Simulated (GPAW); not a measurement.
# Ti2B: plasmons and their dispersion

Aim: the loss function of Ti2B against energy and momentum transfer, as electron energy-loss or inelastic X-ray scattering sees it.

Method: DFT, PBE, plane-wave PAW (GPAW data sets), scalar-relativistic, RPA, finite momentum transfer, in GPAW 26.7.0.

This is a report of a sequence of runs, with most program output left out.

## 1. Starting point

It takes space group I4/mcm (No. 140, tetragonal). Conventional cell: a = 5.658 Å, b = 5.658 Å, c = 4.737 Å, α = 90.00°, β = 90.00°, γ = 90.00°. Ti has 4 B at 2.42 Å and 1 Ti at 2.63 Å nearest. B has 2 B at 2.37 Å and 8 Ti at 2.42 Å nearest. Farther neighbours are not listed.

## 2. Ground state

The self-consistent density comes first; it also tells whether there is a gap, which decides the occupations and the need for a Drude term.

This step: DFT, PBE, plane-wave PAW (GPAW data sets), scalar-relativistic, ground state (GPAW 26.7.0).

gs.py

```python
from ase import Atoms
from ase.dft.bandgap import bandgap
from gpaw import GPAW, PW, FermiDirac

atoms = Atoms(['Ti', 'Ti', 'Ti', 'Ti', 'B', 'B'],
              cell=[[-2.82906900, 2.82906900, 2.36826500],
                    [2.82906900, -2.82906900, 2.36826500],
                    [2.82906900, 2.82906900, -2.36826500]],
              scaled_positions=[[0.16440000, 0.33560000, 0.50000000],
                                [0.83560000, 0.66440000, 0.50000000],
                                [0.33560000, 0.83560000, 0.17120000],
                                [0.66440000, 0.16440000, 0.82880000],
                                [0.25000000, 0.25000000, 0.00000000],
                                [0.75000000, 0.75000000, 0.00000000]],
              pbc=[True, True, True])
atoms.calc = GPAW(mode=PW(450), xc='PBE', kpts={'size': (6, 6, 6), 'gamma': True},
                  occupations=FermiDirac(0.05), maxiter=150, txt='gs.txt')
print('energy (eV)', atoms.get_potential_energy())
print('Fermi level (eV)', atoms.calc.get_fermi_level())
print('valence electrons', atoms.calc.get_number_of_electrons())
print('gap (eV)', bandgap(atoms.calc, output=None)[0])
print('direct gap (eV)', bandgap(atoms.calc, direct=True, output=None)[0])
atoms.calc.write('gs.gpw')
```

The run is started by

```console
> OMP_NUM_THREADS=1 python gs.py
```

Run time: 42 s. Hardware: 1 thread of Arm Neoverse V2, shared host; peak memory 0.21 GiB.

Read-outs, printed or worked out from the files:

```
energy       : -42.30 eV
Fermi energy : 9.034 eV
electrons    : 54
```

There are states at the Fermi level within the smearing, so the occupations stay smeared.

## 3. Bands for the response

The response needs many more empty bands than the density does.

This step: DFT, PBE, plane-wave PAW (GPAW data sets), scalar-relativistic, bands at fixed density (GPAW 26.7.0).

nscf.py

```python
from ase.dft.bandgap import bandgap
from gpaw import GPAW, FermiDirac

calc = GPAW('gs.gpw').fixed_density(kpts={'size': (10, 10, 10), 'gamma': True}, nbands=67, convergence={'bands': 61},
                                    occupations=FermiDirac(0.05), txt='nscf.txt')
print('gap (eV)', bandgap(calc, output=None)[0])
print('direct gap (eV)', bandgap(calc, direct=True, output=None)[0])
calc.write('full.gpw', mode='all')
```

The run is started by

```console
> OMP_NUM_THREADS=1 python nscf.py
```

Run time: 5.3 min. Hardware: 1 thread; peak memory 0.5 GiB.

## 4. Loss at finite momentum

At finite momentum transfer the loss function −Im 1/ε shows plasmons and single-particle transitions.

This step: DFT, PBE, plane-wave PAW (GPAW data sets), scalar-relativistic, RPA, finite momentum transfer (GPAW 26.7.0).

eels.py

```python
import numpy as np
from gpaw.response.df import DielectricFunction

df = DielectricFunction('full.gpw', frequencies={'type': 'nonlinear', 'domega0': 0.03, 'omega2': 8},
                        ecut=50,
                        eta=0.05,
                        nbands=61,
                        txt='df.txt')
for i, q_c in enumerate([[0.1000000000, 0.0000000000, 0.0000000000], [0.2000000000, 0.0000000000, 0.0000000000], [0.4000000000, 0.0000000000, 0.0000000000], [0.5000000000, 0.0000000000, 0.0000000000]]):
    df.get_eels_spectrum(xc='RPA', q_c=np.array(q_c), filename=f'eels_{i}.csv')
```

The run is started by

```console
> OMP_NUM_THREADS=1 python eels.py
```

It took 14 min on 1 thread; peak memory 0.37 GiB.

This step gave:

* centre of weight of the strongest loss peak in the window: 20.81 eV

The loss function −Im 1/ε(q,E) has structure finer than the step of the table below, so its rows give means over 1 eV, whole bins alone (the curve runs from 0 to 26.8 eV). Peaks (eV: height): q = 0.17 Å⁻¹ 21.1: 4.34; q = 0.35 Å⁻¹ 21.3: 4.06; q = 0.69 Å⁻¹ 22.2: 4.32; q = 0.86 Å⁻¹ 22.6: 4.67.

The momentum lies along (0.00, 0.64, 0.77); shown as far as the bands summed reach, 27 eV; sum at mesh points, not converged in k. Table of loss function −Im 1/ε(q,E) by energy loss; means over each step:

```
energy loss (eV)  q = 0.17 Å⁻¹  q = 0.35 Å⁻¹  q = 0.69 Å⁻¹  q = 0.86 Å⁻¹
               1        0.0255        0.0232        0.0272        0.0310
               2        0.0609        0.0592        0.0572        0.0634
               3        0.0763        0.0766        0.0760        0.0750
               4        0.0809        0.0816        0.0835        0.0846
               5        0.0907        0.0912        0.0952        0.0975
               6         0.111         0.121         0.137         0.137
               7         0.143         0.173         0.207         0.206
               8         0.154         0.162         0.220         0.227
               9         0.304         0.265         0.229         0.248
              10         0.317         0.333         0.299         0.293
              11         0.332         0.348         0.397         0.382
              12         0.316         0.312         0.341         0.368
              13         0.399         0.396         0.391         0.398
              14         0.479         0.479         0.476         0.477
              15         0.503         0.522         0.516         0.490
              16         0.632         0.625         0.586         0.568
              17         0.900         0.842         0.763         0.747
              18          1.24          1.25          1.14          1.02
              19          2.20          1.89          1.39          1.20
              20          3.16          2.77          1.74          1.41
              21          4.09          3.83          2.24          1.72
              22          2.77          3.22          3.87          3.21
              23          1.75          1.82          2.97          3.73
              24         0.798         0.899         0.999          1.10
              25         0.329         0.300         0.305         0.318
              26         0.156         0.145         0.137         0.137
```

## 5. Loss with ALDA

ALDA on top of RPA lets exchange and correlation respond too.

This step: DFT, PBE, plane-wave PAW (GPAW data sets), scalar-relativistic, linear-response TDDFT with the ALDA kernel, finite momentum transfer (GPAW 26.7.0).

eels.py

```python
import numpy as np
from gpaw.response.df import DielectricFunction

df = DielectricFunction('full.gpw', frequencies={'type': 'nonlinear', 'domega0': 0.03, 'omega2': 8},
                        ecut=50,
                        eta=0.05,
                        nbands=61,
                        txt='df.txt')
for i, q_c in enumerate([[0.2000000000, 0.0000000000, 0.0000000000], [0.5000000000, 0.0000000000, 0.0000000000]]):
    df.get_eels_spectrum(xc='ALDA', q_c=np.array(q_c), filename=f'eels_{i}.csv')
```

The run is started by

```console
> OMP_NUM_THREADS=1 python eels.py
```

Elapsed: 5.9 min, on 1 thread; peak memory 0.75 GiB.

Read-outs, printed or worked out from the files:

- centre of weight of the strongest loss peak in the window: 20.90 eV

The loss function −Im 1/ε(q,E) has structure finer than the step of the table below, so its rows give means over 1 eV, whole bins alone (the curve runs from 0 to 26.8 eV). Peaks (eV: height): q = 0.35 Å⁻¹ 20.8: 3.87; q = 0.86 Å⁻¹ 22.3: 4.69.

The momentum lies along (0.00, 0.64, 0.77); shown as far as the bands summed reach, 27 eV; sum at mesh points, not converged in k. Loss function −Im 1/ε(q,E) against energy loss; means over each step:

| energy loss (eV) | q = 0.35 Å⁻¹ | q = 0.86 Å⁻¹ |
| --- | --- | --- |
| 1 | 0.0236 | 0.0346 |
| 2 | 0.0598 | 0.0686 |
| 3 | 0.0777 | 0.0799 |
| 4 | 0.0825 | 0.0895 |
| 5 | 0.0927 | 0.103 |
| 6 | 0.123 | 0.146 |
| 7 | 0.175 | 0.221 |
| 8 | 0.162 | 0.240 |
| 9 | 0.269 | 0.265 |
| 10 | 0.339 | 0.317 |
| 11 | 0.353 | 0.406 |
| 12 | 0.318 | 0.392 |
| 13 | 0.405 | 0.428 |
| 14 | 0.489 | 0.511 |
| 15 | 0.531 | 0.530 |
| 16 | 0.647 | 0.629 |
| 17 | 0.882 | 0.840 |
| 18 | 1.34 | 1.14 |
| 19 | 2.04 | 1.33 |
| 20 | 2.97 | 1.58 |
| 21 | 3.75 | 1.97 |
| 22 | 2.85 | 3.76 |
| 23 | 1.45 | 2.60 |
| 24 | 0.595 | 0.620 |
| 25 | 0.223 | 0.203 |
| 26 | 0.112 | 0.0975 |

## 6. Summary of results

* centre of weight of the strongest loss peak in the window (loss at finite momentum, q = 0.17 per Å): 20.8 eV
* centre of weight of the strongest loss peak in the window (loss with ALDA, q = 0.35 per Å): 20.9 eV

At q = 0.17 Å⁻¹ the loss function has distinct maxima near 21.1 eV. Loss at finite momentum: the centre of weight of the main loss peak, taken over the points above half height, moves from 20.8 eV at q = 0.17 Å⁻¹ to 22.6 eV at 0.86 Å⁻¹. Heights and fine structure depend on the k-mesh and the broadening typed. The window ends at 27 eV, and stronger loss can lie above it. 

[Machine, clock and banner lines and Python warnings are left out of the logs.]

[Logs are printed without paths, hosts, clocks, repeated set-up lines and the standing remarks that a program may print on its own settings, such as how far it seeks lower states.]

[Hosts, paths, dates, database ids (printed as entryN), source tags and the programs' standing remarks are cut or masked in the printed files.]
